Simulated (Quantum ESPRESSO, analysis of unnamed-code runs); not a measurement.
# C (Fd-3m):NV (−1), one setting at a time (Quantum ESPRESSO)

How far must the settings be pushed before the excitation energy of NV (−1) in C (Fd-3m) settles, and what does each step cost? Measured: NV- 3A2 - 3E optical zero-phonon line, 1.945 eV (quoted in “NV- - N+ pair centre in 1b diamond”, 2018, arxiv:1807.08889). Measured: negatively charged nitrogen-vacancy centre NV-, ZPL from PL, 637 nm (“Structural, Raman and photoluminescence studies on nanocrystalline diamond films: Effects of ammonia in feedstock”, 2020, arxiv:2006.02664).

Plane-wave DFT in Quantum ESPRESSO 7.5 at the zone centre of each supercell, on GBRV ultrasoft potentials unless a row says otherwise, each set-up with its own host cell. One electron is moved between two levels of one spin by typed occupations; ground and excited state are relaxed, and both are solved on the line between the minima. Times come from shared hosts of several kinds and count both relaxations and the points of the line. These are calculated values, not measurements.

The structures are local minima reached from one kind of start; other sites or distortions can lie lower, and none is compared here.

## Step 1: Size of the cell

Images of the defect overlap, and the zone centre samples the host's bands coarsely; both fade as cells grow, though unevenly, since the sampling depends on the cell's shape. All at PBE, 45 Ry.

| host atoms (repeat) | relaxed energy (eV) | up (eV) | down (eV) | ΔQ (amu½ Å) | S | wall time × threads | note |
| --- | --- | --- | --- | --- | --- | --- | --- |
| 54 (7.6 Å) | 1.861 | 1.998 | 1.726 | 0.34 | 1.35 | 4.6 min × 4, 10 points |  |
| 64 (7.1 Å) | 1.747 | 1.878 | 1.625 | 0.40 | 1.54 | 7.8 min × 4, 8 points |  |
| 128 (10.1 Å) | 1.822 | 1.969 | 1.689 | 0.45 | 1.81 | 32 min × 4, 8 points |  |

Over cells of 54 to 128 atoms the excitation energy lies between 1.747 and 1.861 eV, ends at 1.822 and is still moving by 0.075 eV between the last two steps. It doesn't move in one direction.

## Step 2: Plane-wave cutoff

Host cell and all else are run anew at each cutoff; differences of energies settle sooner than total energies. 64 host atoms, PBE.

| cutoff (Ry), host volume an atom (Å³) | relaxed energy (eV) | up (eV) | down (eV) | ΔQ (amu½ Å) | S | wall time × threads | note |
| --- | --- | --- | --- | --- | --- | --- | --- |
| 25 (5.67) | 1.749 | 1.882 | 1.627 | 0.40 | 1.55 | 4.9 min × 4, 10 points |  |
| 38 (5.69) | 1.748 | 1.880 | 1.626 | 0.40 | 1.54 | 5 min × 4, 8 points |  |
| 45 (5.69) | 1.747 | 1.878 | 1.625 | 0.40 | 1.54 | 7.8 min × 4, 8 points |  |

Against the cutoff it is within about 0.02 eV of the last value from 25 Ry on. The lowest cutoff compared, 25 Ry, is off by 0.003 eV.

## Step 3: Functional

Each functional has its own host cell and relaxed structures. 64 host atoms.

| functional | relaxed energy (eV) | up (eV) | down (eV) | ΔQ (amu½ Å) | S | wall time × threads | note |
| --- | --- | --- | --- | --- | --- | --- | --- |
| LDA | 1.707 | 1.843 | 1.580 | 0.39 | 1.54 | 6.1 min × 4, 10 points |  |
| PBE | 1.747 | 1.878 | 1.625 | 0.40 | 1.54 | 7.8 min × 4, 8 points |  |

The functionals span 0.039 eV, from LDA (1.707) to PBE (1.747).

## Step 4: Summary of results

```json
{"excitation energy, largest cell compared (128 atoms, PBE)": "1.822 eV", "spread over the cutoffs": "0.003 eV", "spread over these functionals": "0.039 eV", "measured": "1.945 eV"}
```

What this shows: Among the rows shown, the excitation energy spans, largest first: the cell (size and shape) (0.114 eV), the local or semilocal functional (0.039 eV) and the cutoff (0.003 eV). Each range rests on a few rows, one of which can set it, so near ranges are not ranked by this. The measured line is at 1.945 eV. Nearest to it is 1.861 eV (PBE, 54 atoms); errors of cell size and functional can cancel, so nearness doesn't prove a set-up. S is the Huang–Rhys factor of the ground-state curve, from a fit with one mode; it is left blank where a test flagged a change of state along the line, and that test can miss small changes or flag harmless ones. The moved electron or hole is spread over degenerate levels with fractional occupations, so the state is no single determinant, and the hybrids' values, where shown, carry an error from the half filling. No multiplets, no spin–orbit coupling. The electron or hole is shared over close levels, which can leave out a Jahn–Teller relaxation onto one of them.

Measured cost of this study's runs, whether or not they are used above, on shared hosts:

| program | run | level | formula | atoms | charge | k-mesh | cutoff | hardware | runs | wall time |
| --- | --- | --- | --- | --- | --- | --- | --- | --- | --- | --- |
| Quantum ESPRESSO's pw.x | cell relaxation | PBE | C | 2 | 0 | 10×10×10 | 340.1 eV | 4 MPI ranks of Arm Neoverse N1 | 1 | 2 s |
| Quantum ESPRESSO's pw.x and pp.x | relaxation of atoms and post-processing | PBE, spin-polarised | C62N | 63 | -1 | – | 340.1 eV | 4 MPI ranks of Arm Neoverse N1 | 1 | 91 s |
| Quantum ESPRESSO's pw.x | relaxation of atoms | PBE, spin-polarised | C62N | 63 | -1 | – | 340.1 eV | 4 MPI ranks of Arm Neoverse N1 | 1 | 70 s |
| Quantum ESPRESSO's pw.x | SCF | PBE, spin-polarised | C62N | 63 | -1 | – | 340.1 eV | 4 MPI ranks of Arm Neoverse N1 | 10 | 11 to 16 s each |
| Quantum ESPRESSO's pw.x | cell relaxation | PBE | C | 2 | 0 | 10×10×10 | 517 eV to 612.3 eV | 4 MPI ranks of Arm Neoverse V1 | 2 | 2 to 3.2 s each |
| Quantum ESPRESSO's pw.x and pp.x | relaxation of atoms and post-processing | PBE, spin-polarised | C52N; C62N | 53 to 63 | -1 | – | 517 eV to 612.3 eV | 4 MPI ranks of Arm Neoverse V1 | 2 | 88 s to 1.7 min each |
| Quantum ESPRESSO's pw.x | relaxation of atoms | PBE, spin-polarised | C52N; C62N | 53 to 63 | -1 | – | 517 eV to 612.3 eV | 4 MPI ranks of Arm Neoverse V1 | 2 | 67 to 80 s each |
| Quantum ESPRESSO's pw.x | SCF | PBE, spin-polarised | C52N; C62N | 53 to 63 | -1 | – | 517 eV to 612.3 eV | 4 MPI ranks of Arm Neoverse V1 | 18 | 10 to 17 s each |
| Quantum ESPRESSO's pw.x | cell relaxation | PBE | C | 2 | 0 | 10×10×10 | 612.3 eV | 4 MPI ranks of Intel Xeon Platinum 8259CL at 2.50GHz (Skylake/Cascade Lake) | 1 | 5.2 s |
| Quantum ESPRESSO's pw.x and pp.x | relaxation of atoms and post-processing | PBE, spin-polarised | C62N | 63 | -1 | – | 612.3 eV | 4 MPI ranks of Intel Xeon Platinum 8259CL at 2.50GHz (Skylake/Cascade Lake) | 1 | 2.9 min |
| Quantum ESPRESSO's pw.x | relaxation of atoms | PBE, spin-polarised | C62N | 63 | -1 | – | 612.3 eV | 4 MPI ranks of Intel Xeon Platinum 8259CL at 2.50GHz (Skylake/Cascade Lake) | 1 | 2 min |
| Quantum ESPRESSO's pw.x | SCF | PBE, spin-polarised | C62N | 63 | -1 | – | 612.3 eV | 4 MPI ranks of Intel Xeon Platinum 8259CL at 2.50GHz (Skylake/Cascade Lake) | 8 | 19 to 26 s each |
| Quantum ESPRESSO's pw.x | cell relaxation | PBE | C | 2 | 0 | 10×10×10 | 612.3 eV | 4 MPI ranks of Arm Neoverse V2 | 1 | 2.6 s |
| Quantum ESPRESSO's pw.x and pp.x | relaxation of atoms and post-processing | PBE, spin-polarised | C126N | 127 | -1 | – | 612.3 eV | 4 MPI ranks of Arm Neoverse V2 | 1 | 11 min |
| Quantum ESPRESSO's pw.x | relaxation of atoms | PBE, spin-polarised | C126N | 127 | -1 | – | 612.3 eV | 4 MPI ranks of Arm Neoverse V2 | 1 | 9.1 min |
| Quantum ESPRESSO's pw.x | SCF | PBE, spin-polarised | C126N | 127 | -1 | – | 612.3 eV | 4 MPI ranks of Arm Neoverse V2 | 8 | 81 to 99 s each |
| Quantum ESPRESSO's pw.x | cell relaxation | LDA | C | 2 | 0 | 10×10×10 | 612.3 eV | 4 MPI ranks of Arm Neoverse V1 | 1 | 3.5 s |
| Quantum ESPRESSO's pw.x and pp.x | relaxation of atoms and post-processing | LDA, spin-polarised | C62N | 63 | -1 | – | 612.3 eV | 4 MPI ranks of Arm Neoverse V1 | 1 | 1.9 min |
| Quantum ESPRESSO's pw.x | relaxation of atoms | LDA, spin-polarised | C62N | 63 | -1 | – | 612.3 eV | 4 MPI ranks of Arm Neoverse V1 | 1 | 89 s |
| Quantum ESPRESSO's pw.x | SCF | LDA, spin-polarised | C62N | 63 | -1 | – | 612.3 eV | 4 MPI ranks of Arm Neoverse V1 | 10 | 14 to 20 s each |

[Logs are printed without paths, hosts, clocks, repeated set-up lines and the standing remarks that a program may print on its own settings, such as how far it seeks lower states.]

[Hosts, paths, dates, database ids (printed as entryN), source tags and the programs' standing remarks are cut or masked in the printed files.]
